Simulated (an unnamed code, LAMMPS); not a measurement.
**Zn44Se15S29 with crystalline order left by the classical run (88 atoms): cheaper and dearer calculations compared**

One fixed geometry of Zn44Se15S29 with crystalline order left by the classical run (88 atoms) is solved on a ladder of settings. A setting counts as converged where the r.m.s. difference of forces stays under 1 % of the r.m.s. force.

Program: the unnamed code. Level of theory: Kohn-Sham DFT, PBE, PAW (set soft_2, large core), plane waves. Results are calculated unless marked as measured.

Report form: the programs' logs are mostly left out.

## (1) The starting structure

The cell holds 88 atoms: 44 Zn, 15 Se and 29 S. Its edges and angles: a = 12.241 Å, b = 12.241 Å, c = 12.241 Å, α = 90.0°, β = 90.0°, γ = 90.0°. 88 atoms (44 Zn, 15 Se, 29 S) placed at random at 4.52 g/cm³, melted at 2500 K for 10 ps at fixed volume with the Stillinger-Weber II-VI potential (Zhou et al., Phys. Rev. B 88, 085309 (2013)). Quenched from 2500 K to 300 K at 3 K/ps and fixed volume, held 5 ps.

Limits known from the start: The quench rate of 3 K/ps is orders of magnitude faster than experiment, which tends to freeze in extra defects. The network of bonds at the start is that of the classical potential that made the cell, and needn't be the one that DFT or experiment would give. Only the Γ point is sampled in the main run, in a cell whose shortest periodic width is 12 Å.

## (2) How the cell was made

A classical potential makes the cell.

This step: classical MD, Stillinger-Weber II-VI potential (Zhou et al., Phys. Rev. B 88, 085309 (2013)) (LAMMPS 22 Jul 2025 - Update 4).

Input file in.lmp:

```
# melt-quench of Zn44Se15S29
units metal
atom_style atomic
boundary p p p
region box block 0 12.2405 0 12.2405 0 12.2405
create_box 3 box
mass 1 65.3800   # Zn
mass 2 78.9710   # Se
mass 3 32.0600   # S
create_atoms 1 random 44 876888 NULL overlap 1.98 maxtry 2000
create_atoms 2 random 15 876895 NULL overlap 1.98 maxtry 2000
create_atoms 3 random 29 876902 NULL overlap 1.98 maxtry 2000
pair_style sw
pair_coeff * * CdTeZnSeHgS0.sw Zn Se S
neigh_modify delay 0 every 1 check yes
thermo_style custom step time temp pe press density
thermo_modify norm yes
timestep 0.001
thermo 100
min_style cg
minimize 1e-4 1e-4 200 2000
reset_timestep 0
velocity all create 2500 876889 mom yes dist gaussian
fix lim all nve/limit 0.05
fix lan all langevin 2500 2500 0.1 876890 zero yes
thermo 500
run 1000 post no
unfix lim
unfix lan
thermo 1666
fix md all nvt temp 2500 2500 0.1
run 10000 post no
unfix md
thermo 73333
fix md all nvt temp 2500 300 0.1
run 733333 post no
unfix md
thermo 2500
fix md all nvt temp 300 300 0.1
run 5000 post no
unfix md
write_dump all custom glass.dump id type xs ys zs modify sort id
```

On the command line:

```console
> lmp -in in.lmp -log none -nocite
```

## (3) Plane-wave single point

The first run fixes the reference, at a cutoff of 420 eV.

Input file input.yaml:

```yaml
crystal:
  lattice:
    - [12.2405, 0.0, 0.0]
    - [0.0, 12.2405, 0.0]
    - [0.0, 0.0, 12.2405]
  atoms:
    - { symbol: Zn, position: [0.92326, 0.8905, 0.84888] }
    - { symbol: Zn, position: [0.20934, 0.85715, 0.90883] }
    - { symbol: Zn, position: [0.72619, 0.92888, 0.59978] }
    - { symbol: Zn, position: [0.82319, 0.10812, 0.00221] }
    - { symbol: Zn, position: [0.56689, 0.12691, 0.19114] }
    - { symbol: Zn, position: [0.31811, 0.2101, 0.65472] }
    - { symbol: Zn, position: [0.23664, 0.59745, 0.12625] }
    - { symbol: Zn, position: [0.90644, 0.14755, 0.64769] }
[... 76 atom lines left out ...]
    - { symbol: S, position: [0.7038, 0.3495, 0.4286] }
    - { symbol: S, position: [0.90253, 0.47632, 0.97452] }
    - { symbol: S, position: [0.09529, 0.97841, 0.81238] }
    - { symbol: S, position: [0.08559, 0.89878, 0.26996] }
kpoints:
  mp_grid: { grid: [1, 1, 1] }
hamiltonian:
  xc: pbe
  pseudopotentials: { kind: paw, core: large }
scf:
  occupations: { method: fermi_dirac, width: 0.05 }
output:
  forces: true
  stress: true
  populations: true
  dos:
    method: { smearing: { sigma: 0.08 } }
    de: 0.1
    projected: { site_lists: { S: [S], Se: [Se], Zn: [Zn] } }
  eigenvalues: true
  write_density: true
  write_potential: true
  volumetric_format: npy
  elf: true
```

On the command line:

```console
> dft run input.yaml --threads 4 --pin off --max-ram 8192MiB --backend cpu --events-out ev --progress --plain --runs-dir out
```

Elapsed: 17 s, on 4 threads of AMD EPYC 9B45 (Zen 5), shared host; peak memory 2.8 GiB; 65 s of CPU time.

The program notes that potentials were chosen by core size.

Numbers from this run:

```
free energy                                      : -210924.1693 eV
free energy per atom                             : -2396.8656 eV/atom
SCF cycles                                       : 14
pressure                                         : 1.543 GPa
r.m.s. force component                           : 0.3223 eV/Å
longest force                                    : 1.368 eV/Å
Fermi energy                                     : 6.837 eV
gap (highest filled to lowest empty level) : 0.3372 eV
levels partly filled by over 2 per cent          : 2
spilling of the projection                       : 0.01165
```

The r.m.s. force component of 0.32 eV/Å and the pressure of 1.5 GPa set the scale for the differences below.

## (4) Accuracy high

The program's preset is set to high. The cutoff stays at 420 eV, so this doesn't test the plane-wave basis.

input.yaml, the sections that differ from step 3:

```yaml
output:
  forces: true
  stress: true
  populations: intrinsic
  dos:
    method: { smearing: { sigma: 0.1 } }
    de: 0.1
    projected: { site_lists: { S: [S], Se: [Se], Zn: [Zn] } }
  eigenvalues: true
accuracy: high
# crystal, kpoints, hamiltonian, scf: as in step 3
```

Elapsed: 20 s, on 4 threads; peak memory 2.8 GiB.

Forces differ from the reference by 0.005 meV/Å r.m.s., 0.0014 % of their size, well within a tolerance of 1 %.

## (5) K-mesh 2×2×2

Large cells are often run on few k-points; this run checks whether the reference had enough.

input.yaml, the sections that differ from step 4:

```yaml
kpoints:
  mp_grid: { grid: [2, 2, 2] }
output:
  forces: true
  stress: true
  populations: true
  dos:
    method: { smearing: { sigma: 0.08 } }
    de: 0.1
    projected: { site_lists: { S: [S], Se: [Se], Zn: [Zn] } }
  eigenvalues: true
# crystal, hamiltonian, scf: as in step 4
# accuracy: removed
```

Elapsed: 2.5 min, on 4 threads; peak memory 7.1 GiB; 9.6 min of CPU time.

The program notes that it cut back its work space to fit the memory limit.

Forces differ from the reference by 53 meV/Å r.m.s., 16 % of their size, far over a tolerance of 1 %; the energy by -3.9 meV/atom. It took 2.5 min and 15 cycles; the reference's time can't be set against it, since the two runs asked for unlike analyses. This is the tighter run, so the reference isn't converged in this setting (nor is this run shown to be).

## (6) Support functions medium

The cell is solved in localised support functions.

This step: Kohn-Sham DFT, PBE, PAW (set soft_2, large core), localised support functions (medium) (unnamed code).

input.yaml, the sections that differ from step 5:

```yaml
kpoints:
  mp_grid: { grid: [1, 1, 1] }
scf:
  occupations: { method: fermi_dirac, width: 0.05 }
  eigensolver: { kind: { support_functions: { accuracy: medium } } }
  max_iter: 150
output:
  forces: true
  stress: true
  populations: true
  dos:
    method: { smearing: { sigma: 0.1 } }
    de: 0.1
    projected: { site_lists: { S: [S], Se: [Se], Zn: [Zn] } }
# crystal, hamiltonian: as in step 5
```

Run time: 78 s. Hardware: 4 threads; peak memory 3 GiB.

The program notes that the band table was not solved further than the SCF left it and it switched symmetry off.

Keys that differ from the reference: support_functions.accuracy = "medium" and scf.max_iter = 150.

Forces differ from the reference by 0.65 meV/Å r.m.s., 0.20 % of their size, well within a tolerance of 1 %; the energy by -1.9 meV/atom. It took 78 s and 16 cycles; the reference's time can't be set against it, since the two runs asked for unlike analyses.

## (7) Cutoff 500 eV

The basis is enlarged, to see how much basis error the reference still holds. It goes from 420 to 500 eV.

This step: Kohn-Sham DFT, PBE, PAW (set soft_2, large core), plane waves (unnamed code).

input.yaml, the sections that differ from step 6:

```yaml
scf:
  occupations: { method: fermi_dirac, width: 0.05 }
output:
  forces: true
  stress: true
  populations: intrinsic
  dos:
    method: { smearing: { sigma: 0.15 } }
    de: 0.1
    projected: { site_lists: { S: [S], Se: [Se], Zn: [Zn] } }
  eigenvalues: true
basis:
  ecutwfc: "500 eV"
# crystal, kpoints, hamiltonian: as in step 6
```

Wall time 20 s (4 threads); peak memory 3.3 GiB.

Forces differ from the reference by 0.25 meV/Å r.m.s., 0.079 % of their size, well within a tolerance of 1 %; the energy by -1.4 meV/atom.

## (8) Support functions low

This step: Kohn-Sham DFT, PBE, PAW (set soft_2, large core), localised support functions (low) (unnamed code).

input.yaml, the sections that differ from step 7:

```yaml
scf:
  occupations: { method: fermi_dirac, width: 0.05 }
  eigensolver: { kind: { support_functions: { accuracy: low } } }
  max_iter: 150
output:
  forces: true
  stress: true
  populations: true
  dos:
    method: { smearing: { sigma: 0.1 } }
    de: 0.1
    projected: { site_lists: { S: [S], Se: [Se], Zn: [Zn] } }
# crystal, kpoints, hamiltonian: as in step 7
# basis: removed
```

The job ended after 63 s (4 threads; peak memory 3 GiB; 4 min of CPU time).

Keys that differ from the reference: support_functions.accuracy = "low" and scf.max_iter = 150.

Forces differ from the reference by 0.72 meV/Å r.m.s., 0.22 % of their size, well within a tolerance of 1 %; the energy by -1.9 meV/atom. It took 63 s and 13 cycles; the reference's time can't be set against it, since the two runs asked for unlike analyses.

## (9) Functional r2SCAN (small core, 500 eV)

The meta-GGA r2SCAN uses the kinetic energy density as well as the density and its gradient. Besides, the potentials change from large to small cores and the cutoff goes from 420 to 500 eV.

This step: Kohn-Sham DFT, r2SCAN, PAW (set soft_2), plane waves (unnamed code).

input.yaml, the sections that differ from step 8:

```yaml
hamiltonian:
  xc: r2scan
scf:
  occupations: { method: fermi_dirac, width: 0.05 }
output:
  forces: true
  stress: true
  populations: true
  dos:
    method: { smearing: { sigma: 0.1 } }
    de: 0.1
    projected: { site_lists: { S: [S], Se: [Se], Zn: [Zn] } }
  eigenvalues: true
# crystal, kpoints: as in step 8
```

Elapsed: 36 s, on 4 threads; peak memory 5.5 GiB.

Keys that differ from the reference: hamiltonian.pseudopotentials.core removed, hamiltonian.pseudopotentials.kind removed and hamiltonian.xc = "r2scan".

Forces differ from the reference by 57 meV/Å r.m.s., 18 % of their size; the pressure by -2.2 GPa and the gap by +0.13 eV. It took 36 s and 12 cycles; the reference's time can't be set against it, since the two runs asked for unlike analyses.

## (10) What each setting buys

Differences are against the plane-wave reference (Kohn-Sham DFT, PBE, PAW (set soft_2, large core), plane waves), whose r.m.s. force component is 0.322 eV/Å. Energies are set beside the reference only for runs with its functional, potentials and electron count. The program adds a Pulay correction for the finite basis to its stress, so pressure follows the cutoff otherwise than in a code without one. Times are for 4 threads of AMD EPYC 9B45 (Zen 5), shared host. The reference's time includes ELF and grids, which some other runs skip.

| run | Δ force, r.m.s. (meV/Å) | share of r.m.s. force (%) | Δ energy (meV/atom) | Δ pressure (GPa) | Δ gap (eV) | cycles | time | host memory (GiB) |
| --- | --- | --- | --- | --- | --- | --- | --- | --- |
| reference | - | - | - | - | - | 14 | 17 s | 2.8 |
| accuracy high | 0.005 | 0.0014 | 0 | 1.0e-4 | 0 | 19 | 20 s | 2.8 |
| k-mesh 2×2×2 | 52.7 | 16.3 | -3.87 | 0.0082 | - | 15 | 2.5 min | 7.1 |
| support functions medium | 0.647 | 0.201 | -1.86 | 0.0069 | 0.0014 | 16 | 78 s | 3.0 |
| cutoff 500 eV | 0.254 | 0.0787 | -1.39 | -0.008 | 2.0e-4 | 15 | 20 s | 3.3 |
| support functions low | 0.721 | 0.224 | -1.86 | 0.0104 | 0.0017 | 13 | 63 s | 3.0 |
| functional r2SCAN (small core, 500 eV) | 56.8 | 17.6 | - | -2.19 | 0.134 | 12 | 36 s | 5.5 |

## (11) The reference in detail

The comparisons rest on this run, so its electronic structure is set out here.

Neighbours are counted within 2.73 Å (Zn-S), 3.02 Å (Zn-Se), 2.54 Å (S-Se).

Length of the force by element and coordination:

| element | coordination | atoms | mean length of the force (eV/Å) | spread | least | most |
| --- | --- | --- | --- | --- | --- | --- |
| S | all | 29 | 0.551 | 0.230 | 0.152 | 1.13 |
| S | 3 | 1 | 0.662 | 0 | 0.662 | 0.662 |
| S | 4 | 28 | 0.547 | 0.233 | 0.152 | 1.13 |
| Se | all | 15 | 0.672 | 0.309 | 0.311 | 1.37 |
| Zn | all | 44 | 0.413 | 0.174 | 0.113 | 0.841 |
| Zn | 3 | 5 | 0.487 | 0.149 | 0.244 | 0.652 |
| Zn | 4 | 39 | 0.404 | 0.175 | 0.113 | 0.841 |

Density of states as counts of states in windows of 1 eV (from the Fermi level), total and the larger projections:

| from (eV) | to (eV) | total | Zn d | S p | Se p | Zn s |
| --- | --- | --- | --- | --- | --- | --- |
| -10 | -8 | 0.0 | 0.0 | 0.0 | 0.0 | 0.0 |
| -8 | -7 | 379.3 | 353.6 | 14.9 | 6.6 | 3.2 |
| -7 | -6 | 68.9 | 59.6 | 3.6 | 1.7 | 2.4 |
| -6 | -5 | 48.3 | 6.8 | 18.3 | 9.4 | 11.8 |
| -5 | -4 | 39.7 | 4.5 | 19.7 | 8.3 | 4.1 |
| -4 | -3 | 55.5 | 4.1 | 32.9 | 13.1 | 2.2 |
| -3 | -2 | 73.0 | 5.0 | 41.4 | 22.6 | 0.8 |
| -2 | -1 | 34.0 | 2.2 | 16.8 | 13.6 | 0.2 |
| -1 | 0 | 5.3 | 0.2 | 2.0 | 1.3 | 0.9 |
| 0 | 1 | 6.0 | 0.1 | 1.3 | 1.3 | 1.9 |
| 1 | 2 | 13.3 | 0.1 | 2.0 | 0.9 | 5.8 |
| 2 | 3 | 36.1 | 0.1 | 5.1 | 2.5 | 14.6 |
| 3 | 4 | 49.5 | 0.1 | 5.4 | 2.7 | 12.9 |
| 4 | 5 | 51.1 | 0.1 | 2.9 | 1.7 | 5.9 |

The curve was stored every 0.100 eV, coarse against its broadening of 0.08 eV, so these counts are rough.

Between -15 and -10 eV lie 88 more states.

The levels nearest the highest filled one (over half full), pooled over k-points and spins:

| level less the highest filled one (eV) | occupation |
| --- | --- |
| -1.38 | 2 |
| -1.33 | 2 |
| -0.939 | 2 |
| -0.869 | 2 |
| -0.29 | 2 |
| 0 | 1.93 |
| 0.337 | 0.066 |
| 0.648 | 0 |
| 0.857 | 0 |
| 1.41 | 0 |
| 1.64 | 0 |
| 1.75 | 0 |

Valence density in the ac plane at fractional y = 0.031, with atoms of Zn and Se and S within 0.2 Å of it. It is the smooth field of the valence electrons, not physical close to the nuclei.

Values in e/Å³, 13 rows by 16 columns, each cell a mean:
```
 0  0  0  0  0  0  0  0  0  0  0  0  0  0  0  0
 0  1  0  0  0  0  0  1  1  1  0  0  0  0  0  0
 0  1  1  0  0  0  0  1  1  1  0  0  1  1  0  0
 0  0  0  0  0  0  0  0  0  0  0  0  1  1  0  0
 0  0  0  0  1  1  0  0  0  0  0  0  0  0  0  0
 1  1  0  0  1  0  1  0  0  0  0  0  0  0  0  0
 1  1  0  0  0  1  0  0  0  0  4  2  0  0  0  0
 0  0  0  0  0 12  4  0  0  0  6  3  0  0  0  0
 0  0  0  0  0  3  1  0  0  0  0  0  1  1  0  0
 0  0  0  0  0  0  0  0  0  0  0  0  1  1  0  0
 0  1  8  1  0  0  0  0  0  0  0  0  0  0  0  0
 0  1  8  1  0  0  0  0  0  0  0  0  0  0  0  0
 0  0  0  0  1  0  0  0  0  0  0  0  0  0  0  0
```
Columns run along a (12.2 Å), rows up along c (12.2 Å). Atoms in or near the plane, at fractional coordinates: Zn at (0.35, 0.39), Zn at (0.67, 0.45), Zn at (0.15, 0.15), Se at (0.33, 0.59), Se at (0.81, 0.30), S at (0.53, 0.83).

ELF in the ac plane at fractional y = 0.031, with atoms of Zn and Se and S within 0.2 Å of it. It is the smooth field of the valence electrons, not physical close to the nuclei.

Values, 13 rows by 16 columns, each cell a mean:
```
0.05 0.10 0.07 0.17 0.44 0.29 0.17 0.23 0.33 0.25 0.12 0.09 0.13 0.14 0.13 0.04
0.47 0.75 0.63 0.14 0.05 0.14 0.24 0.70 0.61 0.78 0.28 0.19 0.47 0.42 0.18 0.08
0.66 0.84 0.77 0.26 0.02 0.04 0.26 0.74 0.48 0.74 0.23 0.57 0.74 0.67 0.58 0.12
0.26 0.53 0.41 0.14 0.21 0.29 0.20 0.32 0.53 0.36 0.09 0.50 0.72 0.72 0.57 0.08
0.21 0.18 0.18 0.31 0.73 0.56 0.70 0.26 0.06 0.05 0.15 0.20 0.29 0.30 0.17 0.14
0.75 0.62 0.22 0.38 0.67 0.26 0.75 0.33 0.03 0.18 0.36 0.36 0.25 0.08 0.12 0.57
0.82 0.75 0.28 0.13 0.49 0.55 0.40 0.13 0.17 0.20 0.13 0.18 0.22 0.05 0.15 0.61
0.33 0.26 0.05 0.07 0.16 0.04 0.11 0.39 0.65 0.34 0.09 0.13 0.38 0.40 0.22 0.20
0.15 0.09 0.04 0.20 0.24 0.12 0.15 0.43 0.60 0.36 0.15 0.53 0.67 0.53 0.68 0.21
0.11 0.19 0.14 0.27 0.31 0.13 0.06 0.10 0.18 0.14 0.07 0.44 0.60 0.50 0.77 0.16
0.09 0.14 0.07 0.16 0.13 0.05 0.02 0.12 0.37 0.45 0.25 0.09 0.32 0.42 0.22 0.02
0.15 0.14 0.07 0.25 0.59 0.49 0.10 0.13 0.62 0.77 0.43 0.05 0.06 0.12 0.10 0.04
0.14 0.13 0.14 0.55 0.83 0.75 0.24 0.06 0.22 0.41 0.24 0.07 0.14 0.20 0.23 0.08
```
Columns run along a (12.2 Å), rows up along c (12.2 Å). Atoms in or near the plane, at fractional coordinates: Zn at (0.35, 0.39), Zn at (0.67, 0.45), Zn at (0.15, 0.15), Se at (0.33, 0.59), Se at (0.81, 0.30), S at (0.53, 0.83).

Just under the Fermi level the largest share is S p (38 % of the projected weight), just over it Zn s (36 % of the projected weight).

(Continued in part 2 of 2.)

[Logs are printed without paths, hosts, clocks, repeated set-up lines and the standing remarks that a program may print on its own settings, such as how far it seeks lower states.]

[Hosts, paths, dates, database ids (printed as entryN), source tags and the programs' standing remarks are cut or masked in the printed files.]
